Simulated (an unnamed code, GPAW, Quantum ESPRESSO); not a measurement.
## Monolayer ZrCl: surface electronic structure

Aim: the bands that angle-resolved photoemission would see on monolayer ZrCl, and the vacuum level.

Calculated with the unnamed code, Quantum ESPRESSO 7.5 and GPAW 26.7.0; DFT, LDA, plane-wave PAW, default files, scalar-relativistic, in the first sound run; inputs show where later runs differ.

Most raw output is cut from this account.

### Step 1. Starting point

The structure is trigonal, space group P-3m1 (No. 164). The conventional cell has a = 3.347 Å, b = 3.347 Å, c = 9.568 Å, α = 90.00°, β = 90.00°, γ = 120.00°. Zr has 3 Cl at 2.64 Å nearest. Nearest to Cl lie 3 Zr at 2.64 Å. Farther neighbours and most contacts between anions are not listed.

### Step 2. The crystal that the slab is cut from

The crystal itself, as given and without relaxation, is the reference for what the surface changes.

Contents of input.yaml:

```yaml
crystal:
  lattice:
    - [3.3472110489, 0.0, 0.0]
    - [-1.6736055245, 2.8987698002, 0.0]
    - [0.0, 0.0, 9.5681473]
  atoms:
    - { symbol: Zr, position: [0.3333333333, 0.6666666667, 0.36887481] }
    - { symbol: Zr, position: [0.6666666667, 0.3333333333, 0.63112519] }
    - { symbol: Cl, position: [0.3333333333, 0.6666666667, 0.8190517] }
    - { symbol: Cl, position: [0.6666666667, 0.3333333333, 0.1809483] }
kpoints:
  mp_grid: { grid: [12, 12, 4] }
scf:
  occupations: { method: fermi_dirac, width: 0.05 }
  n_extra_bands: 12
hamiltonian:
  xc: lda
  pseudopotentials: { kind: paw }
output:
  forces: true
  stress: true
  efg: { contact_densities: true }
  dos:
    projected: true
    de: 0.05
    e_range: [-30, 12]
    nscf_kmesh: { grid: [18, 18, 6] }
```

Command:

```console
> dft run input.yaml --threads 8 --pin off --max-ram 14336MiB --backend cpu --events-out ev --progress --plain --runs-dir out
```

Run time: 4.8 s. Hardware: 8 threads of AMD EPYC 7B13 (Zen 3), shared host; peak memory 0.67 GiB.

Numbers from this step:

- free energy: -10248.2324 eV
- energy at zero smearing: -10248.2218 eV
- smearing term TS: 0.02103 eV
- Fermi energy: 9.327 eV
- symmetry operations: 12
- pressure: -5.294 GPa
- zero of energy: Fermi level
- share of occupied states in no projected shell: 0.0073 of the occupied states in the window
- DOS at the Fermi level: 3.312 states/eV/cell

Simulated valence spectra by photon energy, shown to 13 eV, since a deeper line would dwarf them at some energies; the 100 % can be that line's tail at the edge; this run's widths, added to any smearing of the DOS itself: Gaussian 0.35 eV, Lorentzian 0.1 eV plus 0.05 an eV of depth. Intensity against binding energy, zero at the Fermi level; values in % of the maximum within 13 eV:

```csv
binding energy (eV),21.2 eV,40.8 eV,60 eV,1486.7 eV,5950 eV
-1,1.26,1.22,0.926,1.74,2.46
0,23.7,24.2,10.8,22.4,17.9
1,99.7,99.6,46.5,93.3,74.4
2,22.8,19.1,16.7,28.4,51.1
3,5.51,2.86,5.31,6.28,7.42
4,52.5,18.3,53.3,51.1,41.8
5,84.5,30.4,87.5,87.0,84.0
6,60.7,21.4,63.0,62.3,61.7
7,11.5,4.41,12.1,12.7,13.8
8,2.36,1.27,2.82,3.76,5.96
9,1.11,0.889,1.63,2.74,5.45
10,0.663,0.801,1.29,2.62,5.93
11,0.445,0.823,1.25,2.88,7.06
12,-,0.927,1.42,3.51,9.06
```

Maxima picked by a test of local sharpness, so broad peaks and shoulders can be missing; peaks within 0.45 eV of a curve's cut are left out. Valence peaks, by row:

```csv
photon energy (eV),binding energy (eV),height (% of the maximum within 13 eV),main shell,its share (%)
21.2,6.1,61.86,Cl 3p,81.85
21.2,5.2,96.08,Cl 3p,81.13
21.2,4.35,64.71,Cl 3p,81.67
21.2,1,100,Zr 4d,93.53
40.8,27,211.1,Zr 4p,99.49
40.8,16.45,21.42,Cl 3s,77.51
40.8,6.1,21.81,Zr 4d,53.64
40.8,5.2,34.6,Zr 4d,54.62
40.8,4.4,22.57,Zr 4d,54.95
40.8,0.95,100,Zr 4d,98.18
60,27,126.6,Zr 4p,98.94
60,16.45,62.51,Cl 3s,95.69
60,6.1,64.01,Cl 3p,90.09
60,5.2,100,Cl 3p,88.78
60,4.35,65.9,Cl 3p,91.34
60,1,46.64,Zr 4d,81.36
1487,27,559,Zr 4p,99.57
1487,16.45,141.4,Cl 3s,94.86
1487,6.1,63.11,Cl 3p,76.31
1487,5.2,100,Cl 3p,74.15
1487,4.4,63.42,Cl 3p,79.11
1487,1,93.55,Zr 4d,88.68
5950,27,1448,Zr 4p,99.66
5950,16.45,404.8,Cl 3s,96.22
5950,5.25,100,Cl 3p,55.24
5950,1.3,76.67,Zr 4d,61.14
```

Recipe: projected DOS times atomic cross section and asymmetry factor (unpolarised light, 90° from the beam), occupied states only, Fermi edge at 20 K, a Lorentzian width of 0.1 eV growing by 0.05 eV per eV of binding energy, and a resolution of 0.35 eV. Curves are cut 10 eV under the photon energy, above any shell that the free atom's threshold puts out of reach, or at the lower edge of the window: 11.2 eV at 21.2 eV, 28.9 eV at 40.8 eV, 28.9 eV at 60 eV, 28.9 eV at 1486.7 eV and 28.9 eV at 5950 eV. Matrix elements of the solid and inelastic losses aren't modelled, nor non-dipole terms, which matter above 3 keV.

How the area divides among the shells (%):

```csv
shell,21.2 eV,40.8 eV,60 eV,1486.7 eV,5950 eV
Zr 5s,0.1,0.3,0.8,0.8,1.9
Zr 4p,0.0,65.8,41.6,68.1,76.4
Zr 4d,46.7,25.0,10.3,8.3,2.2
Cl 3s,0.0,4.1,15.6,12.9,16.2
Cl 3p,53.1,4.8,31.6,9.7,3.1
```

Cross sections used, in Mb an electron:

```csv
shell,21.2 eV,40.8 eV,60 eV,1486.7 eV,5950 eV
Zr 5s,0.033,0.038,0.028,2.2e-4,1.5e-5
Zr 4p,-,1.0,0.21,0.0024,8.2e-5
Zr 4d,5.5,0.79,0.081,5.6e-4,4.9e-6
Cl 3s,-,0.19,0.20,0.0012,4.5e-5
Cl 3p,2.7,0.12,0.18,3.8e-4,4.0e-6
```

At the Fermi level the DOS is 3.31 states/eV a cell, and on the broadened curves Zr 4d holds 90 % of the total there.

### Step 3. Relaxation

System of this step: ZrCl. The cell holds 4 atoms: 2 Cl and 2 Zr. Cell: a = 3.347 Å, b = 3.347 Å, c = 21.105 Å, α = 90.0°, β = 90.0°, γ = 120.0°. It derives from ZrCl. How the cell was made: sheets cut from a layered crystal; 1 sheet. Regions: L1, 1 atom (1 Cl); L2, 1 atom (1 Zr); L3, 1 atom (1 Zr); rest, 1 atom (1 Cl). Vacuum lies along c.

Levels and vacuum steps follow bond lengths, so the atoms are relaxed first. A dispersion term is on. Its parameters are those fitted for PBE, a rough choice beside LDA, which binds strongly by itself.

Contents of input.yaml:

```yaml
crystal:
  lattice:
    - [3.347211049, 0.0, 0.0]
    - [-1.673605524, 2.8987698, 0.0]
    - [0.0, 0.0, 21.1054673238]
  atoms:
    - { symbol: Cl, position: [0.333333333, 0.666666667, 0.644641842] }
    - { symbol: Zr, position: [0.666666667, 0.333333333, 0.559445504] }
    - { symbol: Zr, position: [0.333333333, 0.666666667, 0.440554496] }
    - { symbol: Cl, position: [0.666666667, 0.333333333, 0.355358158] }
kpoints:
  mp_grid: { grid: [12, 12, 1] }
scf:
  occupations: { method: fermi_dirac, width: 0.05 }
  n_extra_bands: 8
hamiltonian:
  xc: lda
  pseudopotentials: { kind: paw }
  dispersion: d3bj
output:
  forces: true
  write_potential: true
  volumetric_format: []
relax:
  f_tol: 0.03
  max_steps: 45
```

The job ended after 3.3 s (8 threads; peak memory 0.72 GiB).

Relaxation path:

```csv
step,energy less that of the first step (eV),largest force component (eV/Å)
1,0.0000,0.6292
2,0.0530,1.2410
3,-0.0588,0.1925
4,-0.0609,0.0101
5,-0.0609,0.0100
```

Relaxation step 2 was tried and not accepted.

The run keeps the 12 symmetry operations that it works with, so distortions that break them were not tested.

The atoms that moved most (Å):

```csv
atom,dx,dy,dz,length
Cl4,0.000,0.000,0.101,0.101
Cl1,0.000,0.000,-0.101,0.101
Zr2,0.000,0.000,-0.033,0.033
Zr3,0.000,0.000,0.033,0.033
```

Final coordinates:

```xyz
4
Lattice="3.3472 0.0000 0.0000 -1.6736 2.8988 0.0000 0.0000 0.0000 21.1055" Properties=species:S:1:pos:R:3
Cl    0.0000    1.9325   13.5041
Zr    1.6736    0.9663   11.7748
Zr    0.0000    1.9325    9.3307
Cl    1.6736    0.9663    7.6014
```

This step gave:

| Property | Result |
| --- | --- |
| free energy | -10249.4217 eV |
| energy at zero smearing | -10249.4116 eV |
| smearing term TS | 0.02032 eV |
| Fermi energy | 1.733 eV |
| work function, upper face | 4.606 eV |
| work function, lower face | 4.606 eV |

The relaxation ends 15 meV an atom lower, with a largest force component of 0.0100 eV/Å.

[end of part 1 of 3]

[Logs are printed without paths, hosts, clocks, repeated set-up lines and the standing remarks that a program may print on its own settings, such as how far it seeks lower states.]

[Hosts, paths, dates, database ids (printed as entryN), source tags and the programs' standing remarks are cut or masked in the printed files.]

[Maps of the electrostatic potential energy from the unnamed code leave out the sawtooth potential of an applied field or a dipole correction, so their vacuum need not be flat; work functions include it.]
